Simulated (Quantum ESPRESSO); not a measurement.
# Bands by layer and vacuum level of monolayer T-PtSe2, strain -4 %, part 4 of 4

How far below the vacuum do the levels of monolayer T-PtSe2, strain -4 % lie, and where along the normal do they sit? Spin–orbit coupling is left out of the bands unless a step names it.

Quantum ESPRESSO 7.5; DFT, PBEsol, plane waves, ultrasoft GBRV pseudopotentials, scalar-relativistic.

So far, gap on the k-mesh (eV): step 3 (relaxation) 1.48; step 4 (self-consistent run) 1.17.

**6. Bands by layer**

The bands are solved at chosen points on the fixed potential, and their plane-wave coefficients give each state's share by layer.

Contents of bands.in:

```
&control
  calculation = 'bands'
  prefix = 'pes'
  outdir = './tmp'
  pseudo_dir = './pp'
  verbosity = 'high'
/
&system
  ibrav = 0
  nat = 3
  ntyp = 2
  ecutwfc = 40.0
  ecutrho = 200.0
  occupations = 'smearing'
  nbnd = 22
  smearing = 'fd'
  degauss = 0.00147
/
&electrons
  conv_thr = 1.8e-08
  mixing_beta = 0.3
  electron_maxstep = 120
  mixing_mode = 'local-TF'
  diago_full_acc = .true.
/
ATOMIC_SPECIES
Se 78.9710 se_pbesol_v1.uspp.F.UPF
Pt 195.0840 pt_pbesol_v1.4.uspp.F.UPF
CELL_PARAMETERS angstrom
 3.575039730 0.000000000 0.000000000
 -1.787519860 3.096073780 0.000000000
 0.000000000 0.000000000 17.530997380
ATOMIC_POSITIONS crystal
Se 0.333333330 0.666666670 0.577839690
Pt 0.000000000 0.000000000 0.500000000
Se 0.666666670 0.333333330 0.422160310
K_POINTS crystal
48
 0.33333333 0.33333333 0.00000000 1
 0.31666667 0.31666667 0.00000000 1
 0.30000000 0.30000000 0.00000000 1
 0.28333333 0.28333333 0.00000000 1
 0.26666667 0.26666667 0.00000000 1
 0.25000000 0.25000000 0.00000000 1
 ! [... 40 more points ...]
 0.36666667 0.26666667 0.00000000 1
 0.35000000 0.30000000 0.00000000 1
```

Run with:

```console
OMP_NUM_THREADS=1 mpirun -n 4 pw.x -nk 4 -in bands.in > bands.out
```

Log:

```text
[banner, memory and clock lines left out]
Program PWSCF v.7.5 starts

          URL

     Atomic positions and unit cell read from directory:
     ./tmp/pes.save/

     Message from routine setup:
     using ibrav=0 with symmetry is DISCOURAGED, use correct ibrav instead

     G-vector sticks info

     bravais-lattice index     =            0
     lattice parameter (alat)  =       6.7558  a.u.
     unit-cell volume          =    1309.4695 (a.u.)^3
     number of atoms/cell      =            3
     number of atomic types    =            2
     number of electrons       =        28.00
     number of Kohn-Sham states=           22
     kinetic-energy cutoff     =      40.0000  Ry
     charge density cutoff     =     200.0000  Ry
     Exchange-correlation= SLA  PW   PSX  PSC
                           (   1   4  10   8   0   0   0)

     celldm(1)=   6.755846  celldm(2)=   0.000000  celldm(3)=   0.000000
     celldm(4)=   0.000000  celldm(5)=   0.000000  celldm(6)=   0.000000

     crystal axes: (cart. coord. in units of alat)
               a(1) = (   1.000000   0.000000   0.000000 )
               a(2) = (  -0.500000   0.866025   0.000000 )
               a(3) = (   0.000000   0.000000   4.903721 )

     reciprocal axes: (cart. coord. in units 2 pi/alat)
               b(1) = (  1.000000  0.577351 -0.000000 )
               b(2) = (  0.000000  1.154701  0.000000 )
               b(3) = (  0.000000 -0.000000  0.203927 )

     PseudoPot. # 1 for Se read from file:
     ./pp/se_pbesol_v1.uspp.F.UPF
     Pseudo is Ultrasoft + core correction, Zval =  6.0
     Generated by new atomic code, or converted to UPF format
     Using radial grid of  877 points,  6 beta functions with:
                l(1) =   0
                l(2) =   0
                l(3) =   1
                l(4) =   1
                l(5) =   2
                l(6) =   2
     Q(r) pseudized with  8 coefficients,  rinner =    1.300   1.300   1.300
                                                       1.300   1.300

     PseudoPot. # 2 for Pt read from file:
     ./pp/pt_pbesol_v1.4.uspp.F.UPF
     Pseudo is Ultrasoft + core correction, Zval = 16.0
     Generated by new atomic code, or converted to UPF format
     Using radial grid of  985 points,  6 beta functions with:
                l(1) =   0
                l(2) =   0
                l(3) =   1
                l(4) =   1
                l(5) =   2
                l(6) =   2
     Q(r) pseudized with  8 coefficients,  rinner =    1.300   1.300   1.300
                                                       1.300   1.300

     atomic species   valence    mass     pseudopotential
     Se                6.00    78.97100     Se( 1.00)
     Pt               16.00   195.08400     Pt( 1.00)

     12 Sym. Ops., with inversion, found

                                    s                        frac. trans.

      isym =  1     identity

 cryst.   s( 1) = (     1          0          0      )
                  (     0          1          0      )
                  (     0          0          1      )

 cart.    s( 1) = (  1.0000000 -0.0000000  0.0000000 )
                  (  0.0000000  1.0000000  0.0000000 )
                  (  0.0000000  0.0000000  1.0000000 )

      isym =  2     180 deg rotation - cart. axis [1,0,0]

 cryst.   s( 2) = (     1          0          0      )
                  (    -1         -1          0      )
                  (     0          0         -1      )

 cart.    s( 2) = (  1.0000000 -0.0000000  0.0000000 )
                  (  0.0000000 -1.0000000  0.0000000 )
                  (  0.0000000  0.0000000 -1.0000000 )

      isym =  3     120 deg rotation - cryst. axis [0,0,1]

 cryst.   s( 3) = (     0          1          0      )
                  (    -1         -1          0      )
                  (     0          0          1      )

 cart.    s( 3) = ( -0.5000000 -0.8660258  0.0000000 )
                  (  0.8660250 -0.5000000  0.0000000 )
                  (  0.0000000  0.0000000  1.0000000 )

      isym =  4     120 deg rotation - cryst. axis [0,0,-1]

 cryst.   s( 4) = (    -1         -1          0      )
                  (     1          0          0      )
                  (     0          0          1      )

 cart.    s( 4) = ( -0.5000000  0.8660258  0.0000000 )
                  ( -0.8660250 -0.5000000  0.0000000 )
                  (  0.0000000  0.0000000  1.0000000 )

      isym =  5     180 deg rotation - cryst. axis [0,1,0]

 cryst.   s( 5) = (    -1         -1          0      )
[...]
cart.    s( 5) = ( -0.5000000 -0.8660258  0.0000000 )
[...]
isym =  6     180 deg rotation - cryst. axis [1,1,0]

 cryst.   s( 6) = (     0          1          0      )
[...]
cart.    s( 6) = ( -0.5000000  0.8660258  0.0000000 )
[...]
isym =  7     inversion

 cryst.   s( 7) = (    -1          0          0      )
[...]
cart.    s( 7) = ( -1.0000000  0.0000000  0.0000000 )
[...]
isym =  8     inv. 180 deg rotation - cart. axis [1,0,0]

 cryst.   s( 8) = (    -1          0          0      )
[...]
cart.    s( 8) = ( -1.0000000  0.0000000  0.0000000 )
[...]
isym =  9     inv. 120 deg rotation - cryst. axis [0,0,1]

 cryst.   s( 9) = (     0         -1          0      )
[...]
cart.    s( 9) = (  0.5000000  0.8660258  0.0000000 )
[...]
isym = 10     inv. 120 deg rotation - cryst. axis [0,0,-1]

 cryst.   s(10) = (     1          1          0      )
[...]
cart.    s(10) = (  0.5000000 -0.8660258  0.0000000 )
[...]
isym = 11     inv. 180 deg rotation - cryst. axis [0,1,0]

 cryst.   s(11) = (     1          1          0      )
                  (     0         -1          0      )
                  (     0          0          1      )

 cart.    s(11) = (  0.5000000  0.8660258  0.0000000 )
                  (  0.8660250 -0.5000000  0.0000000 )
                  (  0.0000000  0.0000000  1.0000000 )

      isym = 12     inv. 180 deg rotation - cryst. axis [1,1,0]

 cryst.   s(12) = (     0         -1          0      )
                  (    -1          0          0      )
                  (     0          0          1      )

 cart.    s(12) = (  0.5000000 -0.8660258  0.0000000 )
                  ( -0.8660250 -0.5000000  0.0000000 )
                  (  0.0000000  0.0000000  1.0000000 )

   Cartesian axes

     site n.     atom                  positions (alat units)
         1        Se     tau(   1) = (  -0.0000000   0.5773500   2.8335646  )
[...]
k(   13) = (   0.1333333   0.2309402   0.0000000), wk =   0.0416667
        k(   14) = (   0.1166667   0.2020727   0.0000000), wk =   0.0416667
        k(   15) = (   0.1000000   0.1732052   0.0000000), wk =   0.0416667
        k(   16) = (   0.0833333   0.1443376   0.0000000), wk =   0.0416667
[...]
cryst. coord.
[...]
k(   41) = (   0.4666667   0.0666667   0.0000000), wk =   0.0416667
        k(   42) = (   0.4500000   0.1000000   0.0000000), wk =   0.0416667
        k(   43) = (   0.4333333   0.1333333   0.0000000), wk =   0.0416667
        k(   44) = (   0.4166667   0.1666667   0.0000000), wk =   0.0416667
        k(   45) = (   0.4000000   0.2000000   0.0000000), wk =   0.0416667
        k(   46) = (   0.3833333   0.2333333   0.0000000), wk =   0.0416667
        k(   47) = (   0.3666667   0.2666667   0.0000000), wk =   0.0416667
        k(   48) = (   0.3500000   0.3000000   0.0000000), wk =   0.0416667

     Dense  grid:    62537 G-vectors     FFT dimensions: (  32,  32, 150)

     Smooth grid:    44695 G-vectors     FFT dimensions: (  27,  27, 135)

     Dynamical RAM for                 wfc:       1.88 MB

     Dynamical RAM for     wfc (w. buffer):       1.88 MB

     Dynamical RAM for           str. fact:       1.91 MB

     Dynamical RAM for           local pot:       0.00 MB

     Dynamical RAM for          nlocal pot:       4.61 MB

     Dynamical RAM for                qrad:       2.27 MB

     Dynamical RAM for          rho,v,vnew:       6.38 MB

     Dynamical RAM for           G-vectors:       3.92 MB

     Dynamical RAM for          h,s,v(r/c):       0.09 MB

     Dynamical RAM for          <psi|beta>:       0.02 MB

     Dynamical RAM for                 psi:       3.76 MB

     Dynamical RAM for                hpsi:       3.76 MB

     Dynamical RAM for                spsi:       3.76 MB

     Dynamical RAM for      wfcinit/wfcrot:       3.77 MB

     Dynamical RAM for           addusdens:      45.56 MB

     The potential is recalculated from file :
     ./tmp/pes.save/charge-density

     negative rho (up, down):  1.702E-01 0.000E+00
     Starting wfcs are   20 randomized atomic wfcs +    2 random wfcs

     Band Structure Calculation
     Davidson diagonalization with overlap

     Computing kpt #:     1  of    12 on this pool

     Computing kpt #:     2  of    12 on this pool

     Computing kpt #:     3  of    12 on this pool

     Computing kpt #:     4  of    12 on this pool

     Computing kpt #:     5  of    12 on this pool

     Computing kpt #:     6  of    12 on this pool

     Computing kpt #:     7  of    12 on this pool

     Computing kpt #:     8  of    12 on this pool

     Computing kpt #:     9  of    12 on this pool

     Computing kpt #:    10  of    12 on this pool

     Computing kpt #:    11  of    12 on this pool

     Computing kpt #:    12  of    12 on this pool

     ethr =  6.43E-11,  avg # of iterations = 71.6

     End of band structure calculation

          k = 0.3333 0.5774 0.0000 (  5613 PWs)   bands (ev):

   -53.6216 -53.6000 -53.6000 -13.2403 -13.2403  -6.3058  -6.0330  -6.0330
    -4.4300  -4.4300  -3.3710  -3.3210  -1.6680  -1.6680   1.0892   1.0892
     5.2926   7.3734   7.3734   8.2190   8.8394   9.0962

          k = 0.3167 0.5485 0.0000 (  5629 PWs)   bands (ev):

   -53.6217 -53.6010 -53.5990 -13.2469 -13.2441  -6.3863  -6.0209  -5.9379
    -4.4729  -4.4162  -3.3558  -3.2997  -1.7583  -1.5852   0.9642   1.2335
     5.2934   7.1647   7.4907   8.3301   8.6699   8.9601

          k = 0.3000 0.5196 0.0000 (  5601 PWs)   bands (ev):

   -53.6217 -53.6017 -53.5979 -13.2711 -13.2535  -6.4900  -6.0025  -5.7744
    -4.5420  -4.4359  -3.3045  -3.2317  -1.8735  -1.4889   0.8563   1.3895
     5.3033   6.8773   7.6100   8.3055   8.5314   8.8998

          k = 0.2833 0.4907 0.0000 (  5595 PWs)   bands (ev):

   -53.6218 -53.6021 -53.5968 -13.3237 -13.2597  -6.5512  -5.9827  -5.6116
    -4.6250  -4.4890  -3.2141  -3.1217  -2.0023  -1.3828   0.7704   1.5366
     5.3284   6.6006   7.6743   7.9701   8.6676   8.7527

          k = 0.2667 0.4619 0.0000 (  5599 PWs)   bands (ev):

   -53.6219 -53.6023 -53.5957 -13.4021 -13.2657  -6.5608  -5.9671  -5.4665
    -4.7056  -4.5666  -3.0861  -2.9912  -2.1213  -1.2725   0.7088   1.6552
     5.3711   6.3652   7.4341   7.9244   8.4857   8.5519

          k = 0.2500 0.4330 0.0000 (  5583 PWs)   bands (ev):

   -53.6220 -53.6022 -53.5947 -13.5047 -13.2712  -6.5194  -5.9616  -5.3503
    -4.7680  -4.6561  -2.9236  -2.8866  -2.1837  -1.1638   0.6728   1.7282
     5.4310   6.1828   7.0755   7.8873   8.2299   8.3072

          k = 0.2333 0.4041 0.0000 (  5575 PWs)   bands (ev):

   -53.6222 -53.6018 -53.5936 -13.6282 -13.2764  -6.4325  -5.9703  -5.2760
    -4.8009  -4.7417  -2.8679  -2.7301  -2.1292  -1.0625   0.6638   1.7443
     5.5063   6.0520   6.7245   7.6444   7.9281   8.3465

          k = 0.2167 0.3753 0.0000 (  5591 PWs)   bands (ev):

   -53.6224 -53.6011 -53.5927 -13.7679 -13.2813  -6.3098  -5.9935  -5.2587
    -4.8032  -4.7990  -2.9257  -2.5088  -1.9684  -0.9740   0.6846   1.7012
     5.5927   5.9569   6.3971   7.3435   7.6791   8.4021

          k = 0.2000 0.3464 0.0000 (  5579 PWs)   bands (ev):

[...]
5.6735   5.8702   6.1113   7.0442   7.4964   8.3720

          k = 0.1833 0.3175 0.0000 (  5581 PWs)   bands (ev):

[...]
5.6486   5.7654   5.9672   6.7578   7.3815   8.3215

          k = 0.1667 0.2887 0.0000 (  5599 PWs)   bands (ev):

[...]
5.4431   5.6323   6.0384   6.4870   7.3179   7.9572

          k = 0.1500 0.2598 0.0000 (  5605 PWs)   bands (ev):

[...]
5.2092   5.4778   6.1689   6.2348   7.2787   7.5869

          k = 0.1333 0.2309 0.0000 (  5595 PWs)   bands (ev):

[...]
4.9864   5.3149   5.9899   6.3272   7.2250   7.2408

          k = 0.1167 0.2021 0.0000 (  5591 PWs)   bands (ev):

[...]
4.7799   5.1549   5.7630   6.4903   6.8722   7.1920

          k = 0.1000 0.1732 0.0000 (  5581 PWs)   bands (ev):

[...]
4.5895   5.0058   5.5484   6.5276   6.6455   7.1301

          k = 0.0833 0.1443 0.0000 (  5575 PWs)   bands (ev):

[...]
4.4134   4.8724   5.3476   6.1899   6.7454   7.0590

[...]
k = 0.4667 0.3464 0.0000 (  5620 PWs)   bands (ev):

[...]
4.1302   5.6126   6.9413   7.6245   8.1164   8.1478

          k = 0.4500 0.3753 0.0000 (  5618 PWs)   bands (ev):

[...]
4.3253   5.8958   7.1386   7.6603   8.0128   8.1957

          k = 0.4333 0.4041 0.0000 (  5624 PWs)   bands (ev):

[...]
4.5612   6.1857   7.4263   7.6045   7.9510   8.3145

          k = 0.4167 0.4330 0.0000 (  5602 PWs)   bands (ev):

[...]
4.8042   6.4543   7.4394   7.7769   8.0468   8.4882

          k = 0.4000 0.4619 0.0000 (  5627 PWs)   bands (ev):

   -53.6218 -53.6036 -53.5952 -13.3709 -13.2161  -6.8694  -5.9697  -5.2370
    -4.5294  -4.4635  -3.2764  -3.1497  -1.9387  -1.6155   1.0191   1.6078
     5.0175   6.7038   7.2927   8.1231   8.2111   8.7448

          k = 0.3833 0.4907 0.0000 (  5613 PWs)   bands (ev):

   -53.6217 -53.6028 -53.5965 -13.3261 -13.2215  -6.7211  -6.0048  -5.4414
    -4.5186  -4.4724  -3.3069  -3.2082  -1.8627  -1.5821   0.9303   1.4911
     5.1712   6.9432   7.2146   8.4060   8.4097   9.0202

          k = 0.3667 0.5196 0.0000 (  5615 PWs)   bands (ev):

   -53.6217 -53.6020 -53.5977 -13.2862 -13.2274  -6.5605  -6.0267  -5.6838
    -4.5046  -4.4336  -3.3356  -3.2624  -1.7989  -1.5793   0.9191   1.3611
     5.2560   7.1710   7.2138   8.6022   8.6373   8.7080

          k = 0.3500 0.5485 0.0000 (  5619 PWs)   bands (ev):

   -53.6217 -53.6010 -53.5989 -13.2559 -13.2337  -6.4004  -6.0358  -5.9092
    -4.4660  -4.4178  -3.3600  -3.3040  -1.7374  -1.6079   0.9776   1.2243
     5.2875   7.2746   7.3537   8.3629   8.7633   8.8811

     XML data file, pseudopotentials, collected wavefunctions

                                        0.00s GPU  (    1103 calls)
```

Elapsed: 46 s, on 4 MPI ranks of Arm Neoverse V2, shared host; 3.1 min of CPU time.

A(k,E), total over k along the path and E. Zero: valence-band maximum.

Ten even steps from '0' (0.0 eV⁻¹) to '9' (4.2 eV⁻¹), each cell a mean:
```
000000001444544420032000131000
000000000013331000001333200000
000000000000000000000000000000
000000000003430000000000000000
000000000255245433234346510000
023333224320001200003321154320
842113553100000132331000002348
001221000000000002000000000000
000000000001110000000000000000
000013337777777764200000000000
134321575441013346663000000110
653135300003430000233730146666
001342000133433200012059731000
147643433200000243334697777431
630000000014442100133311331256
210000027754345663310000013122
567678650000000023002333344655
002344200000000001532354333310
764336788776667787687544344377
434442122344444433332000000145
000000000000000000001321123200
000000000000000000000012200000
```
Columns: k along the path (Å⁻¹) from 0 to 2.77; rows upwards: E (eV) from -7.27 to 5.15.

A(k,E), top over k along the path and E. Zero: valence-band maximum.

Values in eV⁻¹, 12 rows by 16 columns, each cell a mean:
```
0.00 0.00 0.00 0.01 0.11 0.37 0.52 0.45 0.24 0.04 0.17 0.17 0.15 0.16 0.02 0.00
0.00 0.00 0.00 0.00 0.01 0.01 0.04 0.02 0.01 0.01 0.01 0.01 0.01 0.01 0.00 0.00
0.01 0.08 0.09 0.01 0.06 0.16 0.17 0.18 0.11 0.09 0.10 0.19 0.23 0.18 0.08 0.01
0.26 0.15 0.14 0.22 0.15 0.04 0.01 0.01 0.09 0.13 0.13 0.04 0.01 0.04 0.16 0.26
0.01 0.01 0.01 0.01 0.02 0.05 0.09 0.07 0.04 0.02 0.01 0.00 0.00 0.00 0.01 0.01
0.05 0.11 0.12 0.25 0.38 0.34 0.13 0.24 0.34 0.32 0.16 0.02 0.00 0.01 0.02 0.03
0.14 0.12 0.18 0.10 0.01 0.10 0.32 0.20 0.03 0.04 0.13 0.18 0.21 0.24 0.18 0.15
0.10 0.11 0.06 0.05 0.07 0.04 0.01 0.01 0.08 0.07 0.09 0.17 0.14 0.10 0.09 0.11
0.22 0.12 0.03 0.04 0.04 0.02 0.01 0.01 0.03 0.02 0.02 0.02 0.01 0.08 0.19 0.22
0.02 0.10 0.17 0.12 0.02 0.01 0.00 0.00 0.01 0.11 0.16 0.18 0.18 0.15 0.07 0.03
0.11 0.08 0.10 0.09 0.15 0.16 0.13 0.15 0.17 0.11 0.07 0.02 0.01 0.02 0.04 0.11
0.00 0.00 0.00 0.00 0.00 0.00 0.00 0.00 0.00 0.00 0.00 0.04 0.05 0.04 0.03 0.00
```
Columns: k along the path (Å⁻¹) from 0 to 2.77; rows upwards: E (eV) from -7.27 to 5.15.

A(k,E), middle over k along the path and E. Zero: valence-band maximum.

Ten even steps from '0' (0.00 eV⁻¹) to '9' (2.47 eV⁻¹), each cell a mean:
```
000000000000000000011000010000
000000000000000000000111100000
000000000000000000000000000000
000000000001110000000000000000
000000000122122111111123210000
012122111100000100001210022210
421001221000000011120000001124
000110000000000001000000000000
000000000000000000000000000000
000011113211111221100000000000
023211221110001112332000000010
543122100001110000012410124556
001221000011111000001036420000
136654432100000022223598987421
310000000015552100124411221123
210000016764345664410000002112
556544430000000012001211112455
001223100000000001321233222200
433224677776667776555433222244
212221122233333333221000000012
000000000000000000001210011100
000000000000000000000001100000
```
Columns: k along the path (Å⁻¹) from 0 to 2.77; rows upwards: E (eV) from -7.27 to 5.15.

Peaks of A(k,E) at the labelled points: for each region the eleven nearest the zero at most, each over 6 % of that point's highest, and the highest may be left out; weight and spread sum the levels within three half widths or 0.3 eV, so near peaks share levels. Peaks of the spectral function, the first 40 of 72 rows:

```tsv
point	weight on	E (eV)	A (1/eV)	weight near the peak	rms spread of levels (eV)
K	total	-5.81	6.727	3	0.129
K	total	-5.53	12.92	3	0.129
K	total	-3.93	12.78	2	0
K	total	-2.85	10.22	2	0.025
K	total	-1.17	12.72	2	0
K	total	1.59	12.74	2	0
K	top	-5.81	0.317	0.121	0.133
K	top	-5.53	0.475	0.121	0.133
K	top	-3.93	1.544	0.242	0
K	top	-2.87	0.674	0.106	0.008
K	top	-1.17	1.213	0.191	0
K	top	1.59	1.737	0.273	0
K	middle	-5.81	1.457	0.914	0.114
K	middle	-5.53	4.536	0.914	0.114
K	middle	-3.93	7.088	1.111	0
K	middle	-2.83	4.387	0.73	0.013
K	middle	-1.17	6.698	1.053	0
K	middle	1.59	4.336	0.681	0
Γ	total	-5.87	6.611	1	0
Γ	total	-5.51	12.83	2	0
Γ	total	-3.31	12.68	2	0
Γ	total	-1.73	6.444	1	0
Γ	total	-1.15	6.385	1	0
Γ	total	-0.01	12.76	2	0
Γ	total	2.99	12.49	2	0
Γ	total	4.37	6.45	1	0
Γ	total	5.01	6.531	2	0.142
Γ	top	-5.87	0.902	0.141	0
Γ	top	-5.51	0.169	0.024	0
Γ	top	-1.73	0.802	0.124	0
Γ	top	-1.15	1.578	0.249	0
Γ	top	-0.01	1.038	0.162	0
Γ	top	2.99	1.285	0.205	0
Γ	top	4.37	1.859	0.29	0
Γ	top	5.01	1.694	0.334	0.114
Γ	middle	-5.87	3.125	0.468	0
Γ	middle	-5.51	7.794	1.217	0
Γ	middle	-3.31	8.616	1.36	0
Γ	middle	-1.73	1.498	0.232	0
Γ	middle	-1.15	1.203	0.188	0
```

States with weight above 0.08 nearest the zero at K of the zone, within the window kept, -6.8 to 5.2 eV (levels that the program groups as degenerate share a row):

```tsv
E (eV)	weight, total	weight, top	weight, middle
-5.80	1.00	0.05	0.21
-5.53	2.00	0.07	0.71
-3.93	2.00	0.24	1.11
-2.87	1.00	0.10	0.05
-2.82	1.00	0.00	0.68
-1.17	2.00	0.19	1.05
1.59	2.00	0.27	0.68
```

States with weight above 0.08 nearest the zero at Γ of the zone, within the window kept, -6.8 to 5.2 eV (levels that the program groups as degenerate share a row):

```tsv
E (eV)	weight, total	weight, top	weight, middle
-5.87	1.00	0.14	0.47
-5.51	2.00	0.02	1.22
-3.31	2.00	0.00	1.36
-1.73	1.00	0.12	0.23
-1.15	1.00	0.25	0.19
-0.01	2.00	0.16	0.15
3.00	2.00	0.20	0.48
4.37	1.00	0.29	0.07
5.02	1.00	0.27	0.10
```

States with weight above 0.08 nearest the zero at M of the zone, within the window kept, -6.8 to 5.2 eV (levels that the program groups as degenerate share a row):

```tsv
E (eV)	weight, total	weight, top	weight, middle
-4.62	1.00	0.09	0.47
-4.42	1.00	0.11	0.16
-2.76	1.00	0.08	0.43
-2.54	1.00	0.00	0.87
-2.12	1.00	0.02	0.75
-1.95	1.00	0.21	0.22
-1.89	1.00	0.07	0.16
2.42	1.00	0.14	0.36
2.65	1.00	0.11	0.23
4.46	1.00	0.18	0.27
```

**7. Outcome**

```yaml
ionisation_potential: 5.42 eV
electron_affinity_kohn_sham: 4.25 eV
```

In words: The valence top of monolayer T-PtSe2, strain -4 % lies 5.42 eV below the vacuum and the lowest empty level 4.25 eV. The gap on the path is indirect, from a point between Γ and M to a point between K and Γ. The strain counts from the parent's lattice, not from this functional's own. Spin–orbit coupling is left out, which matters for the heavy atoms here. The affinity uses the Kohn–Sham gap, which is too small, so the true affinity is lower and the true ionisation potential usually higher.

[Logs are printed without paths, hosts, clocks, repeated set-up lines and the standing remarks that a program may print on its own settings, such as how far it seeks lower states.]

[Hosts, paths, dates, database ids (printed as entryN), source tags and the programs' standing remarks are cut or masked in the printed files.]

[Maps of the electrostatic potential energy from the unnamed code leave out the sawtooth potential of an applied field or a dipole correction, so their vacuum need not be flat; work functions include it.]
